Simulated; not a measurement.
# The substitutional impurity Nb_Si in SiO2 (P3_121) at charge 0

Wanted: the geometry of Nb_Si at charge 0 in SiO2 (P3_121), and the states that it brings. We take a cell of 72 host atoms with 1 Si taken out and 1 Nb put in.

Program: an electronic-structure code. Level of theory: plane-wave PAW DFT, r2SCAN; relaxation and single points of a defect supercell. Results are calculated unless marked as measured.

## 1. The structure

The cell holds 72 atoms: 23 Si, 48 O and 1 Nb. Cell: a = 9.842 Å, b = 9.842 Å, c = 10.833 Å, α = 90.0°, β = 90.0°, γ = 120.0°. It derives from SiO2 (space group P3_121). Nearest the centre at fractional (0.266, 0.266, 0.500): Nb10 at 0.00 Å, O9 at 1.61 Å, O14 at 1.61 Å, O16 at 1.62 Å, O4 at 1.62 Å, Si30 at 3.06 Å, Si38 at 3.06 Å, Si12 at 3.06 Å.

Screening for the image-charge correction: ε∞ = (2.49, 2.49, 2.52), ε0 = (4.64, 4.64, 4.86), computed on the host (DFPT, PBEsol, on the r2SCAN cell), and a cell off the functional's own equilibrium shifts the ionic part.

The cell's shortest repeat is 9.8 Å.

Spin is on, and the cell's moment is fixed at 1 μB.

## 2. Relaxation, r2SCAN

Random displacements of about 0.05 Å break the site symmetry at the start, so that the relaxation can reach a distorted minimum if there is one. Forces are taken at one point at (¼, ¼, ¼). The electron count is odd, so at least one spin is unpaired; this run locks the moment at 1 μB.

Contents of q0_M1.relax/input.yaml:

```yaml
crystal:
  lattice:
    - [9.84220413, 0.0, 0.0]
    - [-4.92110207, 8.52359881, 0.0]
    - [0.0, 0.0, 10.83306953]
  atoms:
    - { symbol: Si, position: [0.26551436, 0.26551436, 0.0] }
    - { symbol: Si, position: [0.0, 0.23448564, 0.33333333] }
    - { symbol: Si, position: [0.23448564, 0.0, 0.16666667] }
    - { symbol: O, position: [0.13451903, 0.2066065, 0.39229212] }
    - { symbol: O, position: [0.2933935, 0.42791253, 0.05895878] }
    - { symbol: O, position: [0.07208747, 0.36548097, 0.22562545] }
    - { symbol: O, position: [0.2066065, 0.13451903, 0.10770788] }
    - { symbol: O, position: [0.36548097, 0.07208747, 0.27437455] }
    - { symbol: O, position: [0.42791253, 0.2933935, 0.44104122] }
    - { symbol: Nb, position: [0.26551436, 0.26551436, 0.5], spin: 1.0 }
    - { symbol: Si, position: [0.0, 0.23448564, 0.83333333] }
    - { symbol: Si, position: [0.23448564, 0.0, 0.66666667] }
    - { symbol: O, position: [0.13451903, 0.2066065, 0.89229212] }
    - { symbol: O, position: [0.2933935, 0.42791253, 0.55895878] }
    - { symbol: O, position: [0.07208747, 0.36548097, 0.72562545] }
    - { symbol: O, position: [0.2066065, 0.13451903, 0.60770788] }
    - { symbol: O, position: [0.36548097, 0.07208747, 0.77437455] }
    - { symbol: O, position: [0.42791253, 0.2933935, 0.94104122] }
    - { symbol: Si, position: [0.26551436, 0.76551436, 0.0] }
    - { symbol: Si, position: [0.0, 0.73448564, 0.33333333] }
    - { symbol: Si, position: [0.23448564, 0.5, 0.16666667] }
    - { symbol: O, position: [0.13451903, 0.7066065, 0.39229212] }
    - { symbol: O, position: [0.2933935, 0.92791253, 0.05895878] }
    - { symbol: O, position: [0.07208747, 0.86548097, 0.22562545] }
    - { symbol: O, position: [0.2066065, 0.63451903, 0.10770788] }
    - { symbol: O, position: [0.36548097, 0.57208747, 0.27437455] }
    - { symbol: O, position: [0.42791253, 0.7933935, 0.44104122] }
    - { symbol: Si, position: [0.26551436, 0.76551436, 0.5] }
    - { symbol: Si, position: [0.0, 0.73448564, 0.83333333] }
    - { symbol: Si, position: [0.23448564, 0.5, 0.66666667] }
    - { symbol: O, position: [0.13451903, 0.7066065, 0.89229212] }
    - { symbol: O, position: [0.2933935, 0.92791253, 0.55895878] }
    - { symbol: O, position: [0.07208747, 0.86548097, 0.72562545] }
    - { symbol: O, position: [0.2066065, 0.63451903, 0.60770788] }
    - { symbol: O, position: [0.36548097, 0.57208747, 0.77437455] }
    - { symbol: O, position: [0.42791253, 0.7933935, 0.94104122] }
    - { symbol: Si, position: [0.76551436, 0.26551436, 0.0] }
    - { symbol: Si, position: [0.5, 0.23448564, 0.33333333] }
    - { symbol: Si, position: [0.73448564, 0.0, 0.16666667] }
    - { symbol: O, position: [0.63451903, 0.2066065, 0.39229212] }
    - { symbol: O, position: [0.7933935, 0.42791253, 0.05895878] }
    - { symbol: O, position: [0.57208747, 0.36548097, 0.22562545] }
    - { symbol: O, position: [0.7066065, 0.13451903, 0.10770788] }
    - { symbol: O, position: [0.86548097, 0.07208747, 0.27437455] }
    - { symbol: O, position: [0.92791253, 0.2933935, 0.44104122] }
    - { symbol: Si, position: [0.76551436, 0.26551436, 0.5] }
    - { symbol: Si, position: [0.5, 0.23448564, 0.83333333] }
    - { symbol: Si, position: [0.73448564, 0.0, 0.66666667] }
    - { symbol: O, position: [0.63451903, 0.2066065, 0.89229212] }
    - { symbol: O, position: [0.7933935, 0.42791253, 0.55895878] }
    - { symbol: O, position: [0.57208747, 0.36548097, 0.72562545] }
    - { symbol: O, position: [0.7066065, 0.13451903, 0.60770788] }
    - { symbol: O, position: [0.86548097, 0.07208747, 0.77437455] }
    - { symbol: O, position: [0.92791253, 0.2933935, 0.94104122] }
    - { symbol: Si, position: [0.76551436, 0.76551436, 0.0] }
    - { symbol: Si, position: [0.5, 0.73448564, 0.33333333] }
    - { symbol: Si, position: [0.73448564, 0.5, 0.16666667] }
    - { symbol: O, position: [0.63451903, 0.7066065, 0.39229212] }
    - { symbol: O, position: [0.7933935, 0.92791253, 0.05895878] }
    - { symbol: O, position: [0.57208747, 0.86548097, 0.22562545] }
    - { symbol: O, position: [0.7066065, 0.63451903, 0.10770788] }
    - { symbol: O, position: [0.86548097, 0.57208747, 0.27437455] }
    - { symbol: O, position: [0.92791253, 0.7933935, 0.44104122] }
    - { symbol: Si, position: [0.76551436, 0.76551436, 0.5] }
    - { symbol: Si, position: [0.5, 0.73448564, 0.83333333] }
    - { symbol: Si, position: [0.73448564, 0.5, 0.66666667] }
    - { symbol: O, position: [0.63451903, 0.7066065, 0.89229212] }
    - { symbol: O, position: [0.7933935, 0.92791253, 0.55895878] }
    - { symbol: O, position: [0.57208747, 0.86548097, 0.72562545] }
    - { symbol: O, position: [0.7066065, 0.63451903, 0.60770788] }
    - { symbol: O, position: [0.86548097, 0.57208747, 0.77437455] }
    - { symbol: O, position: [0.92791253, 0.7933935, 0.94104122] }
  host:
    repeats: [2, 2, 2]
    atoms:
      - { symbol: Si, position: [0.53102872, 0.53102872, 0.0] }
      - { symbol: Si, position: [0.0, 0.46897128, 0.66666667] }
      # ... 7 more atoms of the perfect host
basis:
  ecutwfc: 500
  xc_grid: 2
hamiltonian:
  xc: r2scan
  pseudopotentials: { kind: paw, paw: { folder: soft_1 } }
kpoints:
  mp_grid: { grid: [1, 1, 1], shift: [0.25, 0.25, 0.25] }
magnetization:
  spin_polarized: true
  initial_magnetization: 1
  spin_locking: { lock_magnetization: hard }
scf:
  occupations: { method: fixed }
  max_iter: 80
output:
  forces: true
  charged_corrections:
    epsilon: [2.49, 2.49, 2.52]
    static_epsilon: [4.64, 4.64, 4.86]
    defect_position: [0.265514, 0.265514, 0.5]
relax:
  f_tol: 0.02
  max_steps: 80
  random_displacement: { amplitude: 0.05, seed: 6919 }
checkpoint:
  write: "../q0_M1.relax.run"
  compress: false
  write_wavefunctions: true
  write_every: 100000
```

The run is started by

```sh
$ dft run input.yaml --threads 4 --pin off --max-ram 15073MiB --backend cpu --events-out ev --progress --plain --runs-dir out
```

Numbers of over 12 decimals in the logs are rounded to 6 here.

The log of the run:

```text
[... repeated set-up lines and file paths are left out, and long positions are rounded to six places ...]
Warning: This run holds its total moment fixed (magnetization.spin_locking.lock_magnetization: hard) and mixes its density by anderson or broyden (scf.mixing.algorithm, typed or taken by auto). [...]
Engine: dft, x86_64-unknown-linux-gnu
Pseudopotentials: kind: paw
Pseudopotential: Si, paw, valence charge 4, recommended cutoff 500 eV (meta_gga), soft_1/Si.paw
Pseudopotential: O, paw, valence charge 6, recommended cutoff 500 eV (meta_gga), soft_1/O.paw
Pseudopotential: Nb, paw, valence charge 13, recommended cutoff 500 eV (meta_gga), soft_1/Nb.paw
Functional definition: r2SCAN
  parameter k0 = 0.174
  parameter k1 = 0.065
  parameter a1 = 4.9479
  exchange = r2scan_x(k0 = k0, k1 = k1, a1 = a1)
  correlation = r2scan_c
Crystal: 72 atoms, lattice volume = 908.797 Å³
Basis set: ecut = 500 eV, 23025 PW (Γ), exchange–correlation on 144×144×160 points (8 copies of the dense FFT grid, shifted against one another)
Bands: 269, of which v1, the nominal top of the filled ones, is band 197 counted from 1 (196 counted from 0)
Symmetry: 1 space group operations
k-points: 1
Non-local potential: Si, projectors of the file, l = 0: 2, l = 1: 2, l = 2: 1
Non-local potential: O, projectors of the file, l = 0: 2, l = 1: 2, l = 2: 1
Non-local potential: Nb, projectors of the file, l = 0: 3, l = 1: 2, l = 2: 2, l = 3: 1
PAW form: soft (Blöchl's): semilocal exchange-correlation on the pseudo side does not see the compensation charge
PAW frozen core: Si, regenerated for the run's functional (the file was generated under x = pbe(κ = 0.804, μ = 0.219515), c = pbe(β = 0.066725))
PAW frozen core: O, regenerated for the run's functional (the file was generated under x = pbe(κ = 0.804, μ = 0.219515), c = pbe(β = 0.066725))
PAW frozen core: Nb, regenerated for the run's functional (the file was generated under x = pbe(κ = 0.804, μ = 0.219515), c = pbe(β = 0.066725))
PAW one-centre angular grid: Si, 302 points (default); XC on 160 Gauss nodes
PAW one-centre angular grid: O, 302 points (default); XC on 160 Gauss nodes
PAW one-centre angular grid: Nb, 590 points (default); XC on 160 Gauss nodes
Initial density: superposition of atomic densities (chi_scale 0.1, normalization cell, long waves kept (reshape's long-wave potential 0.43 eV rms))
Starting moments: Σ|m| = 1 μB on 1 of 72 sites
Initial wavefunctions: pseudopotential atomic-orbital guess
Functional: x = r2scan, c = r2scan; τ floored in thin density (d = 2e-4 eV/Å³)
SCF iter   1: F=—  HF=-46664.754930 eV  |F-HF|=—  |Δ(HF+E_count)|=         —  Δρ=6.62e-2 (↑6.62e-2 ↓6.60e-2)  dr2=1.51e2  dr2_τ=4.48e0  dr2_m=2.20e-1  M=1.000 μB ∫|m|=1.046 μB  β_m=1.20  ethr=3.10e-3  ⟨swp⟩=5.0  Hψ=1759  notcnv=0  defer=138
preconditioner: auto → Resta (q_TF=auto, 2.373 Å⁻¹)  ε∞=3.0  [insulator: Δε(μ)=0.077 eV  Ē_g=14.983 eV  n_scr=212 (ndim 8)  ℏωp=20.9 eV  f_vac=0.004  ε∞_Penn≈3.0]
spin=Collinear: Resta preconditioning applied to the charge; magnetization (m = ρ↑ − ρ↓) channel mixes plain (no charge-response kernel on spin).
SCF iter   2: F=—  HF=-46635.247037 eV  |F-HF|=—  |Δ(HF+E_count)|=    2.95e1  Δρ=3.35e-2 (↑3.34e-2 ↓3.35e-2)  dr2=4.25e1  dr2_τ=4.25e-1  dr2_m=1.92e-3  M=1.000 μB ∫|m|=1.068 μB  β_m=1.20  ethr=3.10e-3  ⟨swp⟩=3.0  Hψ=981  notcnv=0  defer=136  κ⁻¹=1.0e0(r=1)
SCF iter   3: F=—  HF=-46630.893376 eV  |F-HF|=—  |Δ(HF+E_count)|=    4.35e0  Δρ=1.64e-2 (↑1.63e-2 ↓1.64e-2)  dr2=5.41e0  dr2_τ=9.02e-2  dr2_m=5.27e-3  M=1.000 μB ∫|m|=1.066 μB  β_m=1.20  ethr=3.10e-3  ⟨swp⟩=3.0  Hψ=961  notcnv=0  defer=138  κ⁻¹=5.7e-2(r=2)
SCF iter   4: F=—  HF=-46631.851544 eV  |F-HF|=—  |Δ(HF+E_count)|=   9.58e-1  Δρ=1.39e-2 (↑1.39e-2 ↓1.01e-2)  dr2=3.18e0  dr2_τ=7.80e-2  dr2_m=2.25e-1  M=1.000 μB ∫|m|=1.098 μB  β_m=1.20  ethr=1.38e-3  ⟨swp⟩=2.5  Hψ=568  notcnv=0  defer=140  κ⁻¹=3.3e-2(r=3)
SCF iter   5: F=—  HF=-46631.886297 eV  |F-HF|=—  |Δ(HF+E_count)|=   3.48e-2  Δρ=1.03e-2 (↑1.03e-2 ↓8.64e-3)  dr2=2.15e0  dr2_τ=3.41e-2  dr2_m=4.14e-2  M=1.000 μB ∫|m|=1.055 μB  β_m=1.20  ethr=8.10e-4  ⟨swp⟩=3.0  Hψ=805  notcnv=0  defer=139  κ⁻¹=1.9e-3(r=4)
SCF iter   6: F=—  HF=-46631.883315 eV  |F-HF|=—  |Δ(HF+E_count)|=   2.98e-3  Δρ=4.35e-3 (↑4.35e-3 ↓3.44e-3)  dr2=3.14e-1  dr2_τ=1.07e-2  dr2_m=1.49e-2  M=1.000 μB ∫|m|=1.044 μB  β_m=1.20  ethr=5.46e-4  ⟨swp⟩=4.0  Hψ=886  notcnv=0  defer=141  κ⁻¹=8.4e-4(r=5)
SCF iter   7: F=—  HF=-46632.009924 eV  |F-HF|=—  |Δ(HF+E_count)|=   1.27e-1  Δρ=7.64e-3 (↑7.64e-3 ↓1.87e-3)  dr2=1.34e0  dr2_τ=2.38e-2  dr2_m=1.03e-1  M=1.000 μB ∫|m|=1.070 μB  β_m=1.20  ethr=7.98e-5  ⟨swp⟩=3.0  Hψ=880  notcnv=0  defer=141  κ⁻¹=7.9e-4(r=6)
SCF iter   8: F=—  HF=-46632.041052 eV  |F-HF|=—  |Δ(HF+E_count)|=   3.11e-2  Δρ=8.70e-3 (↑8.70e-3 ↓1.77e-3)  dr2=1.66e0  dr2_τ=3.06e-2  dr2_m=1.41e-1  M=1.000 μB ∫|m|=1.071 μB  β_m=1.20  ethr=7.98e-5  ⟨swp⟩=3.0  Hψ=607  notcnv=0  defer=141  κ⁻¹=4.8e-5(r=7)
SCF iter   9: F=—  HF=-46631.929728 eV  |F-HF|=—  |Δ(HF+E_count)|=   1.11e-1  Δρ=1.42e-3 (↑1.00e-3 ↓1.42e-3)  dr2=2.53e-2  dr2_τ=1.42e-3  dr2_m=5.59e-3  M=1.000 μB ∫|m|=1.076 μB  β_m=1.20  ethr=7.98e-5  ⟨swp⟩=4.0  Hψ=810  notcnv=0  defer=141  κ⁻¹=1.8e-5(r=8)
[...]
relax step   4: F+E_penalty+E_count = -46643.99380116 eV  Δ(F+E_penalty+E_count) = -3.250e-1 eV  max|allowed force component| = 3.164e-1 eV/Å  Δτ_max = 0.2000 Å  (10 SCF iters, dr2 threshold 1.00e-4 eV, accepted)
relax step   5: F+E_penalty+E_count = -46644.04810287 eV  Δ(F+E_penalty+E_count) = -5.430e-2 eV  max|allowed force component| = 1.809e-1 eV/Å  Δτ_max = 0.1173 Å  (10 SCF iters, dr2 threshold 6.26e-6 eV, accepted)
relax step   6: F+E_penalty+E_count = -46644.06797474 eV  Δ(F+E_penalty+E_count) = -1.987e-2 eV  max|allowed force component| = 9.658e-2 eV/Å  Δτ_max = 0.0797 Å  (10 SCF iters, dr2 threshold 2.04e-6 eV, accepted)
relax step   7: F+E_penalty+E_count = -46644.07026398 eV  Δ(F+E_penalty+E_count) = -2.289e-3 eV  max|allowed force component| = 3.379e-2 eV/Å  Δτ_max = 0.0220 Å  (7 SCF iters, dr2 threshold 2.66e-6 eV, accepted)
[...]
relax step   8: F+E_penalty+E_count = -46644.07047620 eV  Δ(F+E_penalty+E_count) = -2.122e-4 eV  max|allowed force component| = 7.439e-3 eV/Å  Δτ_max = 0.0058 Å  (10 SCF iters, accepted)
NSCF: frozen V_eff on 1 k-points
the band table was solved once a step of the walk had ended and its energy, with any forces and stress, was formed, with the checks that follow a solve (2900 applications of the Hamiltonian). They found nothing against the state; [...]
iter 1 solved again at ethr=1.00e-12 eV; its pass at ethr=3.10e-3 eV (dr2=3.80e-9 eV) is discarded
SCF iter   1: F=—  HF=-46644.070476 eV  |F-HF|=—  |Δ(HF+E_count)|=         —  Δρ=4.50e-7 (↑4.50e-7 ↓4.08e-7)  dr2=3.78e-9  dr2_τ=8.53e-11  dr2_m=3.98e-11  M=1.000 μB ∫|m|=1.068 μB  β_m=1.20  ethr=1.00e-12  ⟨swp⟩=2.0  Hψ=1878  notcnv=0
SCF iter   2: F=-46644.070476 eV  HF=-46644.070476 eV  |F-HF|=2.07e-9  |Δ(HF+E_count)|=   1.27e-9  Δρ=3.27e-7 (↑3.27e-7 ↓3.11e-7)  dr2=2.34e-9  dr2_τ=4.26e-11  dr2_m=4.87e-12  M=1.000 μB ∫|m|=1.068 μB  ethr=1.00e-12  ⟨swp⟩=2.0  Hψ=938  notcnv=0
SCF 9 converged in 2 iterations: F = -46644.070476 eV  dr2 = 2.34e-9
NSCF: frozen V_eff on 1 k-points
the band table was solved once a step of the walk had ended and its energy, with any forces and stress, was formed, with the checks that follow a solve (1879 applications of the Hamiltonian). They found nothing against the state; [...]
SCF converged after 2 iterations
Stability not checked: this state was not tested for a lower state beside it, because the mixer in use, unlike msr1, does not test its closes by its own steps (another_mixer; see scf.mixing.algorithm and scf.lower_state_search)
Magnetization: 1.0000 μB (197.0000 up, 196.0000 down)
Absolute magnetization: 1.0752 μB (∫|ρ↑−ρ↓|, with the PAW one-centre terms)
Spin contamination: 0.0026 ħ² per cell (⟨S²⟩ above its minimum at these occupations)
Per-site moments (μB) at R_I (Å): [(-1.3977921819873468e-6, 0.666732), (0.000652095, 0.662619), (8.12353359877471e-5, 0.664122), [... 69 left out ...]
Free energy (F): -46644.070476 eV
Harris-Foulkes:  -46644.070476 eV  (|F-HF|=2.07e-9)
Internal energy: -46644.070476 eV  (E = F + TS)
E sigma→0 (E₀):  -46644.070476 eV
Fermi energy:    6.733117 (↑ 6.733117, ↓ 2.215096) eV
--- Per-component energies (eV) ---
  E_band       = -2086.964633
  E_kinetic    = 9726.920853
  E_local      = -24516.883410  (includes V_loc(G=0)·N_el)
  E_nonlocal   = 3064.374627
  E_hartree    = 9008.418522
  E_xc         = -4828.551176
  E_vxc        = -6393.239302  (∫ρ·V_xc dr)
  E_paw        = -22983.245413  (= ΣΔE_a)
  E_vpaw       = -2385.274739  (= ΣTr[D̂ρ^β])
  E_aug_tail   = 0.013525  (compensation charges beyond the density's cutoff)
  E_vtau       = 400.286978  (kinetic-family band-sum trace: ∫τ·v_τ [+ j·A + Jᵃ·Aᵃ] dr)
  E_ewald      = -16111.634439
  E_core_change = -3.483566  (= ΣΔE_core)
  E_smearing   = -0.000000  (= −TS)
  E_closure    = 0.000000  (closes the sum)
  Σ components = -46644.070476   (vs F -46644.070476, Δ=0.00e0)
--- Forces (eV/Å), atoms counted from 1 ---
  atom   1  Si    -0.00000867    -0.00043174     0.00026631
  atom   2  Si    -0.00061304     0.00061456    -0.00282507
  [... 1 atom left out ...]
  atom   4  O     -0.00337637    -0.00017046    -0.00026707
  [... 4 atoms left out ...]
  atom   9  O      0.00023671     0.00319382     0.00742215
  atom  10  Nb    -0.00251631    -0.00384159    -0.00050788
  [... 1 atom left out ...]
  atom  12  Si     0.00067269    -0.00038895     0.00220539
  [... 1 atom left out ...]
  atom  14  O      0.00173535    -0.00011476    -0.00511546
  [... 1 atom left out ...]
  atom  16  O      0.00229834    -0.00166359     0.00051287
  [... 13 atoms left out ...]
  atom  30  Si    -0.00370356     0.00042379     0.00322395
  [... 1 atom left out ...]
  atom  32  O      0.00049512    -0.00038180    -0.00129940
  [... 5 atoms left out ...]
  atom  38  Si     0.00329928    -0.00273477    -0.00575579
  [... 34 atoms left out ...]
  max |Σ_I F_I| component: 1.35e-3 eV/Å
--- Band table (eV) ---
  k-point 0 ↑: bands = ["-52.3817", "-28.1528", "-28.0866", "-27.8267", [... 261 left out ...] "14.9769", "15.0275", "15.0880", "15.1556"]
  k-point 0 ↓: bands = ["-51.7942", "-27.8283", "-27.4716", "-26.7533", [... 261 left out ...] "14.9913", "15.0327", "15.0973", "15.1745"]
--- Relaxed structure (8 steps of the walk, 8 accepted, 0 SCFs on fresh bases) ---
  F+E_penalty+E_count = -46644.07047620 eV   max|allowed force component| = 7.439e-3 eV/Å
  atoms:
    - { symbol: Si, position: [0.272382, 0.272104, -0.000794] }
    - { symbol: Si, position: [0.000790, 0.234269, 0.318940] }
    [... 1 atom left out ...]
    - { symbol: O, position: [0.151000, 0.219533, 0.355775] }
    [... 4 atoms left out ...]
    - { symbol: O, position: [0.466482, 0.286770, 0.442364] }
    - { symbol: Nb, position: [0.281900, 0.281610, 0.499269] }
    [... 1 atom left out ...]
    - { symbol: Si, position: [0.234413, 0.000367, 0.679467] }
    [... 1 atom left out ...]
    - { symbol: O, position: [0.287455, 0.466450, 0.556003] }
    [... 1 atom left out ...]
    - { symbol: O, position: [0.219513, 0.150481, 0.642633] }
    [... 13 atoms left out ...]
    - { symbol: Si, position: [0.223305, 0.518493, 0.672955] }
    [... 1 atom left out ...]
    - { symbol: O, position: [0.287522, 0.942259, 0.557267] }
    [... 5 atoms left out ...]
    - { symbol: Si, position: [0.518710, 0.222850, 0.325392] }
    [... 34 atoms left out ...]
```

The job ended after 3.2 min (4 threads of Intel Xeon 6975P-C (Granite Rapids), shared host; peak memory 3.8 GiB).

Step by step:

```tsv
step	energy less that of the first step (eV)	largest force component (eV/Å)
1	0.0000	18.0122
2	-9.4045	5.5887
3	-11.7045	1.3742
4	-12.0295	0.3164
5	-12.0838	0.1809
6	-12.1037	0.0966
7	-12.1059	0.0338
8	-12.1062	0.0074
```

The atoms that moved most (Å, from the sites as typed, ahead of the random displacement, the mean shift of all atoms taken out):

```tsv
atom	dx	dy	dz	length
O14	-0.250	0.330	-0.023	0.415
O9	0.410	-0.055	0.023	0.414
O4	0.097	0.112	-0.387	0.414
O16	0.046	0.138	0.387	0.413
O40	0.277	-0.097	-0.158	0.333
O34	-0.222	0.191	0.158	0.333
Si38	0.239	-0.098	-0.077	0.270
Si30	-0.203	0.159	0.077	0.269
```

The largest force component ends at 0.0074 eV/Å, within the tolerance of 0.02 eV/Å. The energy fell by 12.11 eV, counted from the randomly displaced start.

Neighbours of Nb10 at the end:

```tsv
atom	distance (Å)
O9	1.895
O14	1.895
O16	1.914
O4	1.914
Si12	3.225
Si2	3.225
Si30	3.264
Si38	3.265
```

[end of part 1 of 2]

[Logs are printed without paths, hosts, clocks, repeated set-up lines and the standing remarks that a program may print on its own settings, such as how far it seeks lower states.]

[Hosts, paths, dates, database ids (printed as entryN), source tags and the programs' standing remarks are cut or masked in the printed files.]

[A defect's name tells the site on which it was built; relaxed atoms can leave that site.]

[For some hosts the program warned that the k-mesh of the response run may be too coarse for force constants and the static dielectric constant; such warnings are not shown here.]
